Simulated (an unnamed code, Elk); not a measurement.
## LuTlTeSe (model structure): what the settings do to the optical spectrum

How far do the settings move the optical read-outs of LuTlTeSe (model structure)? The structure is a model built here, which may or may not match a known phase. It was built so: 1 of the 2 Te atoms of the cell replaced by Se in the R-3m structure of LuTlTe2. The cell is first relaxed with the unnamed code.

Main program and level: Elk 11.2.3 (patched build); DFT, PBE, all-electron APW+lo, Dirac cores, scalar-relativistic bands, independent-particle optical response without local fields.

Most raw output is cut from this account.

## (1) The structure

The structure is trigonal, space group R3m (No. 160). Conventional cell: a = 4.258 Å, b = 4.258 Å, c = 23.748 Å, α = 90.00°, β = 90.00°, γ = 120.00°. Nearest to Tl lie 3 Te at 3.37 Å and 3 Se at 3.37 Å. Nearest to Lu lie 3 Se at 2.96 Å and 3 Te at 2.96 Å. Te has 3 Lu at 2.96 Å and 3 Tl at 3.37 Å nearest. Nearest to Se lie 3 Lu at 2.96 Å and 3 Tl at 3.37 Å. 1 of the 2 Te atoms of the cell replaced by Se in the R-3m structure of LuTlTe2. Farther neighbours and most contacts between anions are not listed.

## (2) Relaxation

Spectra hang on bond lengths, so the cell is first brought to its minimum.

This step: DFT, PBE, plane-wave PAW, default files, scalar-relativistic, relaxation (unnamed code).

input.yaml reads:

```yaml
crystal:
  lattice:
    - [2.1292079718, 1.2292987973, 7.9160068797]
    - [-2.1292079718, 1.2292987973, 7.9160068797]
    - [0.0, -2.4585975896, 7.9160068805]
  atoms:
    - { symbol: Tl, position: [0.0, 0.0, 0.0] }
    - { symbol: Lu, position: [0.5, 0.5, 0.5] }
    - { symbol: Te, position: [0.76399679, 0.76399679, 0.76399679] }
    - { symbol: Se, position: [0.23600321, 0.23600321, 0.23600321] }
kpoints:
  mp_grid: { grid: [6, 6, 6] }
scf:
  occupations: { method: fermi_dirac, width: 0.05 }
hamiltonian:
  xc: pbe
output:
  forces: true
  stress: true
relax:
  f_tol: 0.02
  max_steps: 50
  cell: {}
```

Started as:

```sh
> dft run input.yaml --threads 4 --pin off --max-ram 8192MiB --backend cpu --events-out ev --progress --plain --runs-dir out
```

The job ended after 60 s (4 threads of Arm Neoverse N1, shared host; peak memory 0.56 GiB; 3.8 min of CPU time).

The steps of the relaxation:

```csv
step,energy less that of the first step (eV),largest force component (eV/Å),pressure (GPa),volume (Å³)
1,0.0000,1.5060,0.42,124.32
2,-0.1133,0.6324,-0.16,125.17
3,-0.1405,0.0432,-0.01,125.16
4,-0.1422,0.0486,0.03,125.09
5,-0.1426,0.0284,-0.06,125.68
6,-0.1428,0.0188,-0.01,125.45
7*,-0.1430,0.0187,-0.01,125.45
```

Relaxation steps marked * repeat the geometry before them on a plane-wave basis chosen anew for their cell, so energy and pressure can jump there.

Forces are held to the 6 operations that the run works with; a distortion that breaks them can't arise in this run.

```csv
"conventional cell, symmetrised",before,after,change
a (Å),4.258,4.251,-0.2 %
b (Å),4.258,4.251,-0.2 %
c (Å),23.748,24.042,+1.2 %
volume (Å³/atom),31.08,31.36,+0.9 %
```

The atoms that moved most (Å, as changes of fractional coordinates times the final cell):

```csv
atom,dx,dy,dz,length
Lu2,0.000,0.000,0.136,0.136
Se4,0.000,0.000,-0.080,0.080
Tl1,0.000,0.000,-0.049,0.049
Te3,0.000,0.000,-0.007,0.007
```

The relaxation ends with a largest force component of 0.019 eV/Å and a pressure of -0.01 GPa.

## (3) Ground state

The self-consistent density comes first; it also tells whether there is a gap, which decides the occupations and the need for a Drude term.

This step: DFT, PBE, all-electron APW+lo, Dirac cores, scalar-relativistic bands, ground state (Elk 11.2.3 (patched build)).

elk.in reads:

```
tasks
  0
  120

xctype
  20

nempty
  14

lorbcnd
  .true.

rgkmax
  7.0

swidth
  0.0018375

maxscl
  100

epsengy
  1e-05

sppath
  './'

avec
  4.017052459174 2.319246321905 15.144260035930
  -4.017052459174 2.319246321905 15.144260035930
  0.000000000000 -4.638492634055 15.144260037424

atoms
  4
  'Tl.in'
  1
  0.997942604200 0.997942604200 0.997942604200   0.000 0.000 0.000
  'Lu.in'
  1
  0.505658083500 0.505658083500 0.505658083500   0.000 0.000 0.000
  'Te.in'
  1
  0.763725206100 0.763725206100 0.763725206100   0.000 0.000 0.000
  'Se.in'
  1
  0.232674106200 0.232674106200 0.232674106200   0.000 0.000 0.000

ngridk
  9 9 9
```

Started as:

```sh
> OMP_NUM_THREADS=4 elk
```

Hardware: 4 threads.

Read-outs, printed or worked out from the files:

```
total energy           : -44097 Ha
Fermi energy           : 5.173 eV
DOS at the Fermi level : 4.37e-5 states/eV/cell
gap on the k-mesh      : 0.9575 eV
direct gap on the mesh : 1.760 eV
```

There is a gap, 0.96 eV on this mesh (points off the mesh can give less), so no carriers' term is needed.

## (4) Independent particles

With the density converged, the vertical transitions are summed over the zone.

This step: DFT, PBE, all-electron APW+lo, Dirac cores, scalar-relativistic bands, independent-particle optical response without local fields (Elk 11.2.3 (patched build)).

Edit elk.in of step 3 so:

```diff
@@ -1,4 +1,7 @@
 tasks
-  0
-  120
+  121
+
+optcomp
+  1 1
+  3 3
 
@@ -17,9 +20,7 @@
 swidth
-  0.0018375
+  0.0036749
 
-maxscl
-  100
-
-epsengy
-  1e-05
+wplot
+  400 100 0
+  0.0 0.80849
```

Started as:

```sh
> OMP_NUM_THREADS=4 elk
```

Hardware: 4 threads.

Read-outs, printed or worked out from the files:

```
electronic dielectric constant ε∞, mean over x, y and z (by symmetry where fewer were run) : 9.902
main peak of Im epsilon, first axis                                                        : 2.679 eV
centre of weight of the strongest loss peak in the window                                  : 16.58 eV
```

Values under the direct gap are tails of Lorentzian lines. Table of Im ε by photon energy; read off at these points:

```csv
photon energy (eV),E ∥ x,E ∥ z
0.00,0,0
0.50,0.0667,0.0672
1.00,0.158,0.157
1.50,0.332,0.349
2.00,0.938,0.834
2.50,9.04,2.87
2.70,16.9,6.72
3.00,9.30,13.6
3.50,13.7,23.1
3.69,16.5,28.3
4.00,14.8,17.7
4.50,13.4,14.4
5.00,9.32,9.37
5.50,6.04,5.70
6.00,3.98,3.21
6.50,3.50,2.65
7.00,4.21,1.82
7.32,5.40,1.86
7.50,4.77,1.79
8.00,3.38,2.07
8.50,2.85,2.09
9.00,2.82,2.62
9.50,1.98,2.12
10.00,1.67,2.42
10.50,1.55,2.06
11.00,1.37,1.37
11.50,1.14,1.06
12.00,0.903,0.891
12.50,0.942,0.831
13.00,1.00,0.875
13.50,0.806,0.852
14.00,0.952,1.09
14.50,0.765,0.862
15.00,0.770,0.852
15.50,0.447,0.475
16.00,0.400,0.396
16.50,0.389,0.330
17.00,0.390,0.337
17.50,0.338,0.348
18.00,0.298,0.298
18.50,0.267,0.273
19.00,0.250,0.254
19.50,0.236,0.257
20.00,0.217,0.200
20.50,0.214,0.185
21.00,0.199,0.194
21.50,0.195,0.194
```

## (5) RPA with local fields

Local fields let the induced charge screen the field inside the cell, which as a rule lowers ε, most along directions where the density is uneven.

This step: DFT, PBE, all-electron APW+lo, Dirac cores, scalar-relativistic bands, RPA, optical limit (Elk 11.2.3 (patched build)).

Edit elk.in of step 4 so:

```diff
@@ -1,3 +1,9 @@
 tasks
-  121
+  320
+
+fxctype
+  1
+
+gmaxrf
+  2.2
```

Started as:

```sh
> OMP_NUM_THREADS=4 elk
```

The run was cut off at its time limit.

## (6) ALDA kernel

ALDA on top of RPA lets exchange and correlation respond too.

This step: DFT, PBE, all-electron APW+lo, Dirac cores, scalar-relativistic bands, linear-response TDDFT with the ALDA kernel, optical limit (Elk 11.2.3 (patched build)).

Edit elk.in of step 5 so:

```diff
@@ -4,3 +4,3 @@
 fxctype
-  1
+  3
```

Started as:

```sh
> OMP_NUM_THREADS=4 elk
```

The run was cut off at its time limit.

## (7) Loss at finite momentum

The inverse dielectric function at finite momentum is what electrons and inelastic X-rays measure.

This step: DFT, PBE, all-electron APW+lo, Dirac cores, scalar-relativistic bands, RPA, finite momentum transfer (Elk 11.2.3 (patched build)).

Edit elk.in of step 6 so:

```diff
@@ -4,3 +4,3 @@
 fxctype
-  3
+  1
 
@@ -9,5 +9,4 @@
 
-optcomp
-  1 1
-  3 3
+vecql
+  0.222222222222 0.000000000000 0.000000000000
 
@@ -30,3 +29,3 @@
   400 100 0
-  0.0 0.80849
+  0.0 1.10248
```

Started as:

```sh
> OMP_NUM_THREADS=4 elk
```

Hardware: 4 threads.

The run was cut off at its time limit.

## (8) What came out

```json
{
 "electronic dielectric constant ε∞, mean over x, y and z (by symmetry where fewer were run) (independent particles)": "9.90",
 "main peak of Im epsilon, first axis": "2.68 eV",
 "centre of weight of the strongest loss peak in the window, first axis": "16.6 eV"
}
```

In words: On the mesh the gap is 0.96 eV and the least direct gap 1.76 eV, so on this mesh the band edges lie at different points. Excitons and phonon-assisted transitions are missing, and so are local fields; PBE gaps are as a rule too small, which pulls the onset down and ε∞ up, while the missing spin-orbit coupling works the other way with such heavy atoms. Spin-orbit coupling is left out although heavy atoms are present. The sum runs over mesh points, so small or evenly spaced maxima can still be ripples of the mesh. Besides steps told in other documents, this task had 3 steps that ran out of time; those not told in a step above aren't shown.

[Machine, clock and banner lines and Python warnings are left out of the logs.]

[Logs are printed without paths, hosts, clocks, repeated set-up lines and the standing remarks that a program may print on its own settings, such as how far it seeks lower states.]

[Hosts, paths, dates, database ids (printed as entryN), source tags and the programs' standing remarks are cut or masked in the printed files.]
